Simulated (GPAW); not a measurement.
**Monolayer T-SnS2, strain +1 %: surface electronic structure**

How far below the vacuum do the levels of monolayer T-SnS2, strain +1 % lie, and where along the normal do they sit? Spin–orbit coupling is left out of the bands unless a step names it.

Program: GPAW 26.7.0. Level of theory: DFT, PBEsol, PAW datasets of GPAW, plane waves, scalar-relativistic. Results are calculated unless marked as measured.

### 1. The starting structure

The cell holds 3 atoms: 2 S and 1 Sn. Its edges and angles: a = 3.675 Å, b = 3.675 Å, c = 17.934 Å, α = 90.0°, β = 90.0°, γ = 120.0°. It derives from SnS2. How the cell was made: sheets cut from a layered crystal; 1 sheet; biaxial strain (%): 1. Regions: L1, 1 atom (1 S); L2, 1 atom (1 Sn); L3, 1 atom (1 S). Vacuum lies along c.

Coordinates:

```xyz
3
Lattice="3.6754 0.0000 0.0000 -1.8377 3.1830 0.0000 0.0000 0.0000 17.9340" Properties=species:S:1:pos:R:3
S     0.0000    2.1220   10.4340
Sn    0.0000    0.0000    8.9670
S     1.8377    1.0610    7.5000
```

### 2. Relaxing the atoms

The cut or typed positions aren't at rest, and spectra shift with geometry, so the relaxation comes first.

The input, run.py:

```python
import json
import numpy as np
from ase import Atoms
from ase.parallel import paropen
from gpaw import GPAW, PW, FermiDirac, Mixer, MixerDif, setup_paths
from ase.constraints import FixAtoms
from ase.optimize import BFGS

setup_paths.insert(0, '.')
atoms = Atoms(['S', 'Sn', 'S'],
              cell=[[3.67539, 0.0, 0.0], [-1.837695, 3.182981, 0.0], [0.0, 0.0, 17.934]],
              scaled_positions=[[0.333333, 0.666667, 0.5818], [0.0, 0.0, 0.5], [0.666667, 0.333333, 0.4182]],
              pbc=(True, True, True))
params = dict(mode=PW(420),
              xc='PBEsol',
              kpts={'size': (6, 6, 1), 'gamma': True},
              occupations=FermiDirac(0.02),
              nbands=-8,
              maxiter=200,
              txt='gs.txt',
              mixer=Mixer(0.05, 8, 80))
atoms.calc = calc = GPAW(**params)
opt = BFGS(atoms, trajectory='relax.traj', logfile='relax.log')
done = opt.run(fmax=0.03, steps=45)
atoms.get_potential_energy()
ef = calc.get_fermi_level()
nk, ns = len(calc.get_ibz_k_points()), calc.get_number_of_spins()
out = dict(free=atoms.get_potential_energy(force_consistent=True), ef=ef, nel=calc.get_number_of_electrons(), cell=atoms.cell[:], frac=atoms.get_scaled_positions(wrap=False),
           eig=[[calc.get_eigenvalues(k, s) for k in range(nk)] for s in range(ns)], forces=atoms.get_forces(apply_constraint=False), done=bool(done))
out['v'] = calc.get_electrostatic_potential().mean(axis=(0, 1))
with paropen('out.json', 'w') as f:
    json.dump(out, f, default=lambda a: a.tolist())
```

Launch:

```
$ gpaw-setup -f PBEsol S > setup.log
$ gpaw-setup -f PBEsol Sn > setup.log
$ OMP_NUM_THREADS=1 mpirun -n 2 gpaw python run.py > run.log
```

Numbers of over 12 decimals in the logs are rounded to 6 here.

The program printed:

```text
__  _  _
 | _ |_)|_||  |
 |__||  | ||/\| - 26.7.0

units:  Angstrom and eV
cores:  2
OpenMP: True

Versions:

Paths:
        _gpaw.cpython-312-x86_64-linux-gnu.so

Git-hashes:

OMP_NUM_THREADS: 1

Environment variables:
  GPAW_CPUPY:          False
  GPAW_DEBUG:          False
  GPAW_MPI_BACKEND:    cgpaw
  GPAW_MPI_OPTIONS:    None
  GPAW_NO_C_EXTENSION: False
  GPAW_NO_GPU_MPI:     False
  GPAW_TRACE:          False
  GPAW_USE_GPUS:       False

Input parameters:
  mode=PW(ecut=420.0),
  kpts=MonkhorstPack(size=(6, 6, 1), gamma=True),
  maxiter=200,
  mixer=Pulay(name='pulay', nmaxold=8, beta=0.05, weight=80, sigma=0.015, g_ss=None),
  nbands=-8,
  occupations=Occupations(name='fermi-dirac', width=0.02, fixmagmom=False),
  xc=XC(name='PBEsol')

Diagonalizing LCAO Hamiltonian
Converting LCAO to pw mode

        S

       Sn
            S

Atoms  # Å, Bohr magnetons
|   | symbol |         x |        y |         z |    initial magnetic moments |
|---|--------|-----------|----------|-----------|-----------------------------|
| 0 |      S | -0.000002 | 2.121988 | 10.434001 | ( 0.0000,  0.0000,  0.0000) |
| 1 |     Sn |  0.000000 | 0.000000 |  8.967000 | ( 0.0000,  0.0000,  0.0000) |
| 2 |      S |  1.837697 | 1.060993 |  7.499999 | ( 0.0000,  0.0000,  0.0000) |

Unit cell  # Å
| periodic |         x |        y |         z |   lengths |     angles |
|----------|-----------|----------|-----------|-----------|------------|
|      yes |  3.675390 | 0.000000 |  0.000000 |  3.675390 |  90.000000 |
|      yes | -1.837695 | 3.182981 |  0.000000 |  3.675390 |  90.000000 |
|      yes |  0.000000 | 0.000000 | 17.934000 | 17.934000 | 120.000001 |

Number of symmetries: 2
Symmetry operations  # r_c * U_cc + t_c -> r_c
|   | kind |            matrix            |
|---|------|------------------------------|
| 0 |  E   |  1, 0, 0,  0, 1, 0,  0, 0, 1 |
| 1 |  i   | -1, 0, 0,  0,-1, 0,  0, 0,-1 |

BZ-sampling:
  Number of BZ points: 36
  Number of IBZ points: 20

  Monkhorst-Pack size: [6, 6, 1]
  Monkhorst-Pack shift: [0.083333, 0.083333, 0.0]

K-points  # in reciprocal-cell coordinates
|     |                                coordinates |     weight |
|-----|--------------------------------------------|------------|
|   0 | (  0.00000000,   0.00000000,   0.00000000) | 0.02777778 |
|   1 | (  0.00000000,   0.16666667,   0.00000000) | 0.05555556 |
|   2 | (  0.00000000,   0.33333333,   0.00000000) | 0.05555556 |
|   3 | (  0.00000000,   0.50000000,   0.00000000) | 0.02777778 |
|   4 | (  0.16666667,  -0.33333333,   0.00000000) | 0.05555556 |
|   5 | (  0.16666667,  -0.16666667,   0.00000000) | 0.05555556 |
|   6 | (  0.16666667,   0.00000000,   0.00000000) | 0.05555556 |
|   7 | (  0.16666667,   0.16666667,   0.00000000) | 0.05555556 |
|   8 | (  0.16666667,   0.33333333,   0.00000000) | 0.05555556 |
|   9 | (  0.16666667,   0.50000000,   0.00000000) | 0.05555556 |
| ... |                                            |            |
|  19 | (  0.50000000,   0.50000000,   0.00000000) | 0.02777778 |

Plane wave coefficients: 4128
Cutoff: 420.0 eV

Spin-components: 1 (collinear spins)
Bands:           21
Projectors:      16
Spin-degeneracy: 2
Datatype:        complex128

  Storage: CPU
  Wave functions: 27_652_800 bytes (13_826_400 per core)
  Projectors: 30_286_400 bytes (15_143_200 per core)

Parallelization:
  kpt:    2
  domain: 1
  band:   1

Density:
  Valence electrons: 26.0
  Components: 1
  Grid points: [18 18 90]
  Charge: 0.0  # |e|

Potential:
  Grid points: [18 18 90]

species:
  S:
    name:    Sulfur
    Z:       16.0
    valence: 6
    core:    10
    charge:  0.0  # [|e|]
    compensation charges:
      type: gauss
      rc: 0.24  # [Å]
      lmax: 2
    cutoffs:
      filter: 1.77  # [Å]
      core: 1.66  # [Å]
    projectors
    | kind |    occ | energy [eV] | rcut [Å] |
    |------|--------|-------------|----------|
    |   3s |  2.000 |     -17.192 |    0.974 |
    |   3p |  4.000 |      -6.978 |    0.979 |
    |    s |        |      10.020 |    0.974 |
    |    p |        |      20.234 |    0.979 |
    |    d |        |       0.000 |    0.900 |

    Using partial waves for S as LCAO basis

  Sn:
    name:    Tin
    Z:       50.0
    valence: 14
    core:    36
    charge:  0.0  # [|e|]
    compensation charges:
      type: gauss
      rc: 0.38  # [Å]
      lmax: 2
    cutoffs:
      filter: 2.23  # [Å]
      core: 2.35  # [Å]
    projectors
    | kind |    occ | energy [eV] | rcut [Å] |
    |------|--------|-------------|----------|
    |   5s |  2.000 |     -10.584 |    1.201 |
    |   5p |  2.000 |      -3.711 |    1.270 |
    |   4d | 10.000 |     -25.798 |    1.185 |
    |    s |        |      16.628 |    1.201 |
    |    p |        |      23.501 |    1.270 |
    |    d |        |       1.413 |    1.185 |

    Using partial waves for Sn as LCAO basis

Reference energy: -189616.302005  # eV

eigensolver:
  PPCG
  Converge bands: occupied
  niter=2

density mixing:
  Pulay-Mixer
  Linear mixing parameters: 0.05
  Old densities: 8
  Fourier metric: weight=80, sigma=0.015

occupation numbers:
  Fermi-Dirac:
    width: 0.0200  # eV

poisson solver:
  ecut: 3360.0  # eV

xc functional:
  name: PBEsol with 2 nearest neighbor stencil

Initialization done in: 3.025 s

convergence criteria:
- Maximum [total energy] change in last 3 cyles: 0.0005 eV / valence electron
- Maximum integral of absolute [dens]ity change: 0.0001 electrons / valence electron
- Maximum integral of absolute [eigenst]ate change: 4e-08 eV^2 / valence electron
maximum number of iterations: 200

SCF iterations
|iter     |     time |      energy | eigst |  dens |
|---------|----------|-------------|-------|-------|
|iter:   1|          |  -14.770093 | +0.14 |       |
|iter:   2|          |  -14.691901 | -1.53 | -1.16 |
|iter:   3|          |  -14.378479 | -1.87 | -1.20 |
|iter:   4|          |  -14.352015 | -2.47 | -1.45 |
|iter:   5|          |  -14.335234 | -2.56 | -1.59 |
|iter:   6|          |  -14.344201 | -2.72 | -1.93 |
|iter:   7|          |  -14.331021 | -3.10 | -2.06 |
|iter:   8|          |  -14.331083 | -4.63 | -3.00 |
|iter:   9|          |  -14.331082c| -5.38 | -3.07 |
|iter:  10|          |  -14.331070c| -5.69 | -3.42 |
|iter:  11|          |  -14.331074c| -6.46 | -3.79 |
|iter:  12|          |  -14.331075c| -7.45c| -4.23c|

Converged in 12 steps
SCF loop duration: 17.157 s (1.430 s/step)
Energy contributions relative to reference atoms: (reference = -189616.302005)

Energy contributions:
  Kinetic:          18.210592
  Coulomb:         -17.109202
  Zero:              0.063244
  External:          0.000000
  Xc:              -15.495709
  Entropy:          -0.000000
  Spinorbit:         0.000000
  ----------------------------
  Free energy:     -14.331075
  Extrapolated:    -14.331075

dipole moment: (-6.121009, -10.601899, 0.000014)  # |e|*Ang

Fermi level: -2.201
Eigenvalues  # (at kpt = [0.000, 0.000, 0.000])
| band index |      eig [eV] | occ [0-2] |
|------------|---------------|-----------|
|          0 |       -23.843 |     2.000 |
|        ... |               |           |
|          5 |       -16.603 |     2.000 |
|          6 |       -14.805 |     2.000 |
|          7 |        -8.029 |     2.000 |
|          8 |        -3.962 |     2.000 |
|          9 |        -3.678 |     2.000 |
|         10 |        -3.678 |     2.000 |
|         11 |        -3.282 |     2.000 |
|         12 |        -3.282 |     2.000 |
|         13 |        -0.802 |     0.000 |
|         14 |         0.504 |     0.000 |
|         15 |         2.170 |     0.000 |
|         16 |         2.170 |     0.000 |
|         17 |         3.237 |     0.000 |
|         18 |         3.398 |     0.000 |
|         19 |         4.288 |     0.000 |
|         20 |         5.581 |     0.000 |

Gap: 1.548 eV
Transition (v -> c):
  (s=0, k=5, n=12, [0.17, -0.17, 0.00]) -> (s=0, k=16, n=13, [0.50, 0.00, 0.00])
Direct/indirect transitions are different
Direct gap: 1.792 eV
Transition at: (s=0, k=16, n=12, [0.50, 0.00, 0.00])

Forces  # eV/Ang
|        x |        y |        z |
|----------|----------|----------|
|  0.00000 |  0.00006 | -0.05724 |  # S    0
|  0.00000 |  0.00000 |  0.00000 |  # Sn   1
| -0.00000 | -0.00006 |  0.05724 |  # S    2

Force computation time: 0.136  # s

        S

       Sn
            S

Atoms  # Å, Bohr magnetons
|   | symbol |         x |        y |         z |    initial magnetic moments |
|---|--------|-----------|----------|-----------|-----------------------------|
| 0 |      S | -0.000002 | 2.121989 | 10.433183 | ( 0.0000,  0.0000,  0.0000) |
| 1 |     Sn |  0.000000 | 0.000000 |  8.967000 | ( 0.0000,  0.0000,  0.0000) |
| 2 |      S |  1.837697 | 1.060992 |  7.500817 | ( 0.0000,  0.0000,  0.0000) |

Unit cell  # Å
| periodic |         x |        y |         z |   lengths |     angles |
|----------|-----------|----------|-----------|-----------|------------|
|      yes |  3.675390 | 0.000000 |  0.000000 |  3.675390 |  90.000000 |
|      yes | -1.837695 | 3.182981 |  0.000000 |  3.675390 |  90.000000 |
|      yes |  0.000000 | 0.000000 | 17.934000 | 17.934000 | 120.000001 |

Initialization done in: 0.372 s

convergence criteria:
- Maximum [total energy] change in last 3 cyles: 0.0005 eV / valence electron
- Maximum integral of absolute [dens]ity change: 0.0001 electrons / valence electron
- Maximum integral of absolute [eigenst]ate change: 4e-08 eV^2 / valence electron
maximum number of iterations: 200

SCF iterations
|iter     |     time |      energy | eigst |  dens |
|---------|----------|-------------|-------|-------|
|iter:   1|          |  -14.331216c| -5.42 |       |
|iter:   2|          |  -14.331208c| -7.18 | -3.55 |
|iter:   3|          |  -14.331183c| -5.83 | -3.63 |
|iter:   4|          |  -14.331182c| -7.74c| -4.06c|

Converged in 4 steps
SCF loop duration: 6.036 s (1.509 s/step)
Energy contributions relative to reference atoms: (reference = -189616.302005)

Energy contributions:
  Kinetic:          18.253046
  Coulomb:         -17.128103
  Zero:              0.059859
  External:          0.000000
  Xc:              -15.515984
  Entropy:          -0.000000
  Spinorbit:         0.000000
  ----------------------------
  Free energy:     -14.331182
  Extrapolated:    -14.331182

dipole moment: (-6.121538, -10.602815, -0.008454)  # |e|*Ang

Fermi level: -2.201
Eigenvalues  # (at kpt = [0.000, 0.000, 0.000])
| band index |      eig [eV] | occ [0-2] |
|------------|---------------|-----------|
|          0 |       -23.837 |     2.000 |
|        ... |               |           |
|          5 |       -16.597 |     2.000 |
|          6 |       -14.797 |     2.000 |
|          7 |        -8.019 |     2.000 |
|          8 |        -3.953 |     2.000 |
|          9 |        -3.672 |     2.000 |
|         10 |        -3.672 |     2.000 |
|         11 |        -3.275 |     2.000 |
|         12 |        -3.275 |     2.000 |
|         13 |        -0.794 |     0.000 |
|         14 |         0.510 |     0.000 |
|         15 |         2.177 |     0.000 |
|         16 |         2.177 |     0.000 |
|         17 |         3.234 |     0.000 |
|         18 |         3.397 |     0.000 |
|         19 |         4.284 |     0.000 |
|         20 |         5.528 |     0.000 |

Gap: 1.550 eV
Transition (v -> c):
  (s=0, k=5, n=12, [0.17, -0.17, 0.00]) -> (s=0, k=3, n=13, [0.00, 0.50, 0.00])
Direct/indirect transitions are different
Direct gap: 1.793 eV
Transition at: (s=0, k=3, n=12, [0.00, 0.50, 0.00])

Forces  # eV/Ang
|        x |        y |        z |
|----------|----------|----------|
|  0.00001 | -0.00002 | -0.04777 |  # S    0
|  0.00000 |  0.00000 |  0.00000 |  # Sn   1
| -0.00001 |  0.00002 |  0.04777 |  # S    2

Force computation time: 0.140  # s

        S

       Sn
            S

Atoms  # Å, Bohr magnetons
|   | symbol |         x |         y |         z |    initial magnetic moments |
|---|--------|-----------|-----------|-----------|-----------------------------|
| 0 |      S | -0.000001 |  2.121988 | 10.429057 | ( 0.0000,  0.0000,  0.0000) |
| 1 |     Sn |  0.000000 | -0.000000 |  8.967000 | ( 0.0000,  0.0000,  0.0000) |
| 2 |      S |  1.837696 |  1.060993 |  7.504943 | ( 0.0000,  0.0000,  0.0000) |

Unit cell  # Å
| periodic |         x |        y |         z |   lengths |     angles |
|----------|-----------|----------|-----------|-----------|------------|
|      yes |  3.675390 | 0.000000 |  0.000000 |  3.675390 |  90.000000 |
|      yes | -1.837695 | 3.182981 |  0.000000 |  3.675390 |  90.000000 |
|      yes |  0.000000 | 0.000000 | 17.934000 | 17.934000 | 120.000001 |

Initialization done in: 0.369 s

convergence criteria:
- Maximum [total energy] change in last 3 cyles: 0.0005 eV / valence electron
- Maximum integral of absolute [dens]ity change: 0.0001 electrons / valence electron
- Maximum integral of absolute [eigenst]ate change: 4e-08 eV^2 / valence electron
maximum number of iterations: 200

SCF iterations
|iter     |     time |      energy | eigst |  dens |
|---------|----------|-------------|-------|-------|
|iter:   1|          |  -14.332373c| -4.15 |       |
|iter:   2|          |  -14.332174c| -5.83 | -2.89 |
|iter:   3|          |  -14.331607c| -4.52 | -2.97 |
|iter:   4|          |  -14.331589c| -6.38 | -3.37 |
|iter:   5|          |  -14.331486c| -5.75 | -3.50 |
|iter:   6|          |  -14.331481c| -6.30 | -3.65 |
|iter:   7|          |  -14.331479c| -6.96 | -3.86 |
|iter:   8|          |  -14.331478c| -7.40 | -4.17c|
|iter:   9|          |  -14.331478c| -8.10c| -4.92c|

Converged in 9 steps
SCF loop duration: 13.557 s (1.506 s/step)
Energy contributions relative to reference atoms: (reference = -189616.302005)

Energy contributions:
  Kinetic:          18.568094
  Coulomb:         -17.382533
  Zero:              0.058099
  External:          0.000000
  Xc:              -15.575138
  Entropy:          -0.000000
  Spinorbit:         0.000000
  ----------------------------
  Free energy:     -14.331478
  Extrapolated:    -14.331478

dipole moment: (-6.120451, -10.600931, -0.000091)  # |e|*Ang

Fermi level: -2.201
Eigenvalues  # (at kpt = [0.000, 0.000, 0.000])
| band index |      eig [eV] | occ [0-2] |
|------------|---------------|-----------|
|          0 |       -23.847 |     2.000 |
|        ... |               |           |
|          5 |       -16.623 |     2.000 |
|          6 |       -14.810 |     2.000 |
|          7 |        -8.016 |     2.000 |
|          8 |        -3.953 |     2.000 |
|          9 |        -3.694 |     2.000 |
|         10 |        -3.694 |     2.000 |
|         11 |        -3.295 |     2.000 |
|         12 |        -3.295 |     2.000 |
|         13 |        -0.799 |     0.000 |
|         14 |         0.492 |     0.000 |
|         15 |         2.162 |     0.000 |
|         16 |         2.162 |     0.000 |
|         17 |         3.236 |     0.000 |
|         18 |         3.396 |     0.000 |
|         19 |         4.286 |     0.000 |
|         20 |         5.527 |     0.000 |

Gap: 1.563 eV
Transition (v -> c):
  (s=0, k=5, n=12, [0.17, -0.17, 0.00]) -> (s=0, k=16, n=13, [0.50, 0.00, 0.00])
Direct/indirect transitions are different
Direct gap: 1.803 eV
Transition at: (s=0, k=16, n=12, [0.50, 0.00, 0.00])

Forces  # eV/Ang
|        x |        y |        z |
|----------|----------|----------|
|  0.00001 | -0.00000 | -0.01381 |  # S    0
|  0.00000 |  0.00000 |  0.00000 |  # Sn   1
| -0.00001 |  0.00000 |  0.01381 |  # S    2

Force computation time: 0.123  # s
```

It took 43 s on 2 MPI ranks of Intel Xeon at 2.80GHz (Skylake/Cascade Lake), shared host.

Hardly anything moved in the relaxation; the energy changed by under 0.2 meV an atom.

Numbers from this step:

| Quantity | Value |
| --- | --- |
| free energy | -14.33 eV |
| Fermi energy | -2.201 eV |
| gap on the k-mesh | 1.563 eV |
| ionisation potential, upper face | 6.822 eV |
| upper vacuum level less the lowest empty level (Kohn–Sham affinity) | 5.259 eV |
| ionisation potential, lower face | 6.822 eV |

(Continued in part 2 of 2.)

[Logs are printed without paths, hosts, clocks, repeated set-up lines and the standing remarks that a program may print on its own settings, such as how far it seeks lower states.]

[Hosts, paths, dates, database ids (printed as entryN), source tags and the programs' standing remarks are cut or masked in the printed files.]

[Maps of the electrostatic potential energy from the unnamed code leave out the sawtooth potential of an applied field or a dipole correction, so their vacuum need not be flat; work functions include it.]
